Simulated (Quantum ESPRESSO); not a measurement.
# BP: electronic free energy of the static lattice less the lowest against volume, fitted and tested on a withheld row

System: BP, 1 B and 1 P in the cell, space group F-43m. From the study “BP (F-43m): a worked LO-TO splitting”.

Method: DFT LDA, scalar-relativistic, plane waves, JTH PAW pseudopotentials (Quantum ESPRESSO 7.5). Settings shared by all rows: cutoff 50 Ry, 12×12×12 k-mesh, fixed occupations, SCF threshold 1.00e-12 Ry.

Each row is one run; the cell is scaled evenly and the fractional positions agree within 0.0002.

The table, with one value held back (times on 4 MPI ranks of Intel Xeon 6975P-C (Granite Rapids), shared host):

| volume (Å³/atom) | electronic free energy of the static lattice less the lowest (meV/atom) | time |
| --- | --- | --- |
| 10.633 | 24.78 | 3.5 s |
| 10.973 | ? | 2.7 s |
| 11.312 | 0.00 | 3.2 s |
| 11.651 | 5.29 | 3.2 s |
| 11.991 | 20.29 | 2.7 s |

What electronic free energy of the static lattice less the lowest should the row at volume = 10.973 Å³/atom hold? Fit a suitable law to the other rows.

**Law.** Energy against volume follows the Birch–Murnaghan form, which is a polynomial in the Eulerian strain: second order (which fixes B′ at 4), a parabola in t = (V/11.312)^(−2/3) − 1. In symbols, E = c0 + c1 t + c2 t², with electronic free energy of the static lattice less the lowest in meV/atom.

**Fit.** Least squares on 4 rows gives c0 = -0.0075064, c1 = -0.059473 and c2 = 13966.6.

| volume (Å³/atom) | t | computed | fit | computed − fit |
| --- | --- | --- | --- | --- |
| 10.633 | 0.042131 | 24.78 | 24.781 | -0.001 |
| 11.312 | 0 | 0.00 | -0.008 | 0.008 |
| 11.651 | -0.019493 | 5.29 | 5.301 | -0.011 |
| 11.991 | -0.038116 | 20.29 | 20.286 | 0.004 |

The slope vanishes at t = 2.13e-6, so the minimum lies at V = 11.312 × (1 + t)^(−3/2) = 11.31 Å³/atom. There B = V d²E/dV² = (4/9)(1 + t)² (d²E/dt²) / V = 176 GPa.

**Prediction.** At volume = 10.973 Å³/atom, t = 0.020491, so the law predicts 5.856 meV/atom. The computed value is 5.92 meV/atom, 0.064 above the prediction. The row lies between fitted rows, so this is an interpolation.

[Hosts, paths, dates, database ids (printed as entryN), source tags and the programs' standing remarks are cut or masked in the printed files.]
